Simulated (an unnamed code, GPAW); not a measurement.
## MoSe2 (model structure): second-harmonic generation and kin

Wanted: χ(2) of MoSe2 (model structure) below and across the gap. The structure is a model built here, which may or may not match a known phase. The cell is first relaxed with the unnamed code.

Calculated with GPAW 26.7.0; DFT, PBE, plane-wave PAW (GPAW data sets), scalar-relativistic, independent-particle second-harmonic generation.

Most raw output is cut from this account.

## (1) Set-up

The cell holds 3 atoms: 1 Mo and 2 Se. Its edges and angles: a = 3.394 Å, b = 3.394 Å, c = 30.419 Å, α = 90.0°, β = 90.0°, γ = 60.0°. All S replaced by Se in a single layer of MoS2. Vacuum lies along c. The height across the vacuum is the one that the program set for its solve, not the one typed.

Structure file:

```cif
data_structure
_symmetry_space_group_name_H-M 'P 1'
_symmetry_Int_Tables_number 1
_cell_length_a 3.3944
_cell_length_b 3.3944
_cell_length_c 30.4194
_cell_angle_alpha 90.000
_cell_angle_beta 90.000
_cell_angle_gamma 60.000
_cell_volume 303.53
loop_
_atom_site_label
_atom_site_type_symbol
_atom_site_fract_x
_atom_site_fract_y
_atom_site_fract_z
_atom_site_occupancy
Mo1 Mo 0.66667 0.66667 0.31374 1
Se2 Se 0.00000 0.00000 0.25923 1
Se3 Se 0.00000 0.00000 0.36804 1
```

## (2) Relaxation

The structure was built or cut out here, so it is relaxed before any spectrum is computed.

This step: DFT, PBE, plane-wave PAW, default files, scalar-relativistic, relaxation (unnamed code).

The input, input.yaml:

```yaml
crystal:
  lattice:
    - [3.3943956057, 0.0, 0.0]
    - [1.6971978029, 2.939632825, 0.0]
    - [0.0, 0.0, 19.08115]
  atoms:
    - { symbol: Mo, position: [0.6666666667, 0.6666666667, 0.5001731] }
    - { symbol: Se, position: [0.0, 0.0, 0.41327313] }
    - { symbol: Se, position: [0.0, 0.0, 0.58672687] }
  periodic: [true, true, false]
kpoints:
  mp_grid: { grid: [8, 8, 1] }
scf:
  occupations: { method: fermi_dirac, width: 0.05 }
hamiltonian:
  xc: pbe
output:
  forces: true
  stress: true
relax:
  f_tol: 0.02
  max_steps: 50
  cell: {}
```

Command:

```sh
$ dft run input.yaml --threads 1 --pin off --max-ram 4096MiB --backend cpu --events-out ev --progress --plain --runs-dir out
```

Elapsed: 30 s, on 1 thread of Arm Neoverse V2, shared host; peak memory 0.45 GiB.

With the open boundary the program solves in a cell lengthened to 30.4 Å along the normal; volumes below are of that cell.

Relaxation path:

```csv
step,energy less that of the first step (eV),largest force component (eV/Å),volume (Å³)
1,0.0000,0.2094,303.53
2,-0.0372,0.0901,286.55
3,-0.0405,0.0888,290.75
4,-0.0409,0.0237,290.51
5,-0.0409,0.0003,290.36
6*,-0.0405,0.0003,290.36
```

Relaxation steps marked * repeat the geometry before them on a plane-wave basis chosen anew for their cell, so energy and pressure can jump there.

Forces are held to the 6 operations that the run works with; a distortion that breaks them can't arise in this run.

```csv
cell as run,before,after,change
a (Å),3.394,3.320,-2.2 %
b (Å),3.394,3.320,-2.2 %
```

The atoms that moved most (Å, along periodic axes as changes of fractional coordinates times the final cell, across vacuum about the mean position):

```csv
atom,dx,dy,dz,length
Se3,0.000,0.000,0.015,0.015
Se2,0.000,0.000,-0.013,0.013
```

The relaxed structure:

```xyz
3
Lattice="3.3199 0.0000 0.0000 1.6599 2.8751 0.0000 0.0000 0.0000 30.4194" Properties=species:S:1:pos:R:3
Mo    3.3199    1.9167    9.5417
Se    0.0000    0.0000    7.8728
Se    0.0000    0.0000   11.2106
```

The relaxation ends with a largest force component of 3.3e-4 eV/Å.

## (3) Ground state

The self-consistent density comes first; it also tells whether there is a gap, which decides the occupations and the need for a Drude term.

This step: DFT, PBE, plane-wave PAW (GPAW data sets), scalar-relativistic, ground state (GPAW 26.7.0).

The cell differs from the one that the last finished run ended in (c 30.419 → 19.081 Å).

The input, gs.py:

```python
from ase import Atoms
from ase.dft.bandgap import bandgap
from gpaw import GPAW, PW, FermiDirac

atoms = Atoms(['Mo', 'Se', 'Se'],
              cell=[[3.319895050432, 0.000000000000, 0.000000000000],
                    [1.659947525216, 2.875113451572, 0.000000000000],
                    [0.000000000000, 0.000000000000, 19.081150000000]],
              scaled_positions=[[0.666666666667, 0.666666666667, 0.500000000000],
                                [0.000000000000, 0.000000000000, 0.412536700700],
                                [0.000000000000, 0.000000000000, 0.587463299300]],
              pbc=[True, True, False])
atoms.calc = GPAW(mode=PW(500), xc='PBE', kpts={'size': (8, 8, 1), 'gamma': True},
                  occupations=FermiDirac(0.05), maxiter=150, txt='gs.txt')
print('energy (eV)', atoms.get_potential_energy())
print('Fermi level (eV)', atoms.calc.get_fermi_level())
print('valence electrons', atoms.calc.get_number_of_electrons())
print('gap (eV)', bandgap(atoms.calc, output=None)[0])
print('direct gap (eV)', bandgap(atoms.calc, direct=True, output=None)[0])
atoms.calc.write('gs.gpw')
```

Command:

```sh
$ OMP_NUM_THREADS=1 python gs.py
```

Read-outs, printed or worked out from the files:

| Item | Value |
| --- | --- |
| energy | -20.29 eV |
| Fermi energy | -0.2008 eV |
| gap on the k-mesh | 1.674 eV |
| direct gap on the mesh | 1.674 eV |
| electrons | 26 |

There is a gap, 1.67 eV on this mesh (points off the mesh can give less).

## (4) Momentum matrix elements

Second-order sums need momentum matrix elements between all pairs of bands on a mesh that isn't folded by the point group.

This step: DFT, PBE, plane-wave PAW (GPAW data sets), scalar-relativistic, bands at fixed density, momentum matrix elements (GPAW 26.7.0).

The input, nlo.py:

```python
from ase.dft.bandgap import bandgap
from gpaw import GPAW, FermiDirac
from gpaw.nlopt.matrixel import make_nlodata

calc = GPAW('gs.gpw').fixed_density(kpts={'size': (17, 17, 1), 'gamma': True}, nbands=35, convergence={'bands': 29},
                                    occupations=FermiDirac(0.001), symmetry={'point_group': False, 'time_reversal': True}, txt='nlo.txt')
print('gap (eV)', bandgap(calc, output=None)[0])
print('direct gap (eV)', bandgap(calc, direct=True, output=None)[0])
print('top band over the Fermi level (eV)', min(calc.get_eigenvalues(kpt=k)[28] for k in range(len(calc.get_ibz_k_points()))) - calc.get_fermi_level())
calc.write('nlo.gpw', mode='all')
make_nlodata('nlo.gpw', ni=1, nf=29).write('mml.npz')
```

Command:

```sh
$ OMP_NUM_THREADS=1 python nlo.py
```

Read-outs, printed or worked out from the files:

```
direct gap on the mesh : 1.497 eV
```

## (5) Second-harmonic generation

The second-order response, which needs sums over three bands.

This step: DFT, PBE, plane-wave PAW (GPAW data sets), scalar-relativistic, independent-particle second-harmonic generation (GPAW 26.7.0).

The input, shg.py:

```python
import numpy as np
from gpaw.mpi import world
from gpaw.nlopt.basic import NLOData
from gpaw.nlopt.shg import get_shg

nlodata = NLOData.load('mml.npz', comm=world)
w = np.linspace(0.05, 6, 121)
for pol in ['xxy', 'xxz', 'zxx']:
    x = get_shg(nlodata, freqs=w, eta=0.05, pol=pol, eshift=0, gauge='lg', out_name=f'shg_{pol}.npy')
    np.savetxt(f'shg_{pol}.txt', np.c_[w, x[1].real * 1e12, x[1].imag * 1e12], fmt='%.5g', header='eV, Re and Im chi(2) in pm/V')
```

Command:

```sh
$ OMP_NUM_THREADS=1 python shg.py
```

This step gave:

```
largest chi(2) component at low energy : 152.9 nm pm/V
largest chi(2) at a resonance          : 925.2 nm pm/V
```

The |χ(2)(−2ω;ω,ω)| by pump photon energy; values in nm pm/V:

```csv
pump photon energy (eV),xxy,xxz,zxx
0.2,163,1.0e-4,2.3e-5
0.4,204,1.3e-4,2.5e-5
0.6,339,2.2e-4,2.7e-5
0.8,454,3.3e-4,3.1e-5
1.0,269,1.3e-4,4.0e-5
1.2,795,2.5e-4,5.8e-5
1.4,572,1.5e-4,1.6e-4
1.6,435,2.8e-5,1.2e-4
1.8,603,2.9e-5,1.5e-4
2.0,726,3.4e-5,5.0e-5
2.2,523,3.2e-5,1.2e-5
2.4,659,3.5e-5,7.9e-5
2.6,396,4.2e-5,1.7e-5
2.8,405,2.9e-5,4.0e-5
3.0,369,1.1e-5,4.6e-5
3.2,353,3.5e-5,4.6e-5
3.4,144,9.1e-6,1.6e-5
3.6,143,1.7e-5,1.0e-5
3.8,124,2.2e-5,5.5e-5
4.0,83.3,1.1e-5,1.1e-5
4.2,75.2,1.4e-5,1.2e-5
4.4,49.5,1.8e-5,2.8e-5
4.6,58.1,1.3e-5,7.8e-5
4.8,47.4,9.1e-6,4.2e-5
5.0,72.2,2.2e-5,3.6e-5
5.2,136,1.5e-5,9.4e-5
5.4,83.6,1.7e-5,1.9e-5
5.6,45.4,9.9e-6,4.1e-5
5.8,48.0,7.9e-6,1.3e-5
6.0,70.9,2.1e-5,3.9e-5
```

## (6) Results

```json
{
 "largest chi(2) component at low energy (second-harmonic generation, xxy)": "153 nm pm/V"
}
```

The largest component at low energy is 153 nm pm/V; the highest resonance of the components run reaches 925 nm pm/V on the program's fine grid, a height that hangs on mesh and broadening. Heights and fine structure depend on the k-mesh and the broadening typed. These are independent-particle sums without local fields or excitons, and a gap that is too small makes χ(2) too large. The scripts print values over the cell's volume; the tables give them times the cell height, 1.91 nm. Besides steps told in other documents, this task had 1 run with a known fault of program or setting; those not told in a step above aren't shown.

[Machine, clock and banner lines and Python warnings are left out of the logs.]

[Logs are printed without paths, hosts, clocks, repeated set-up lines and the standing remarks that a program may print on its own settings, such as how far it seeks lower states.]

[Hosts, paths, dates, database ids (printed as entryN), source tags and the programs' standing remarks are cut or masked in the printed files.]
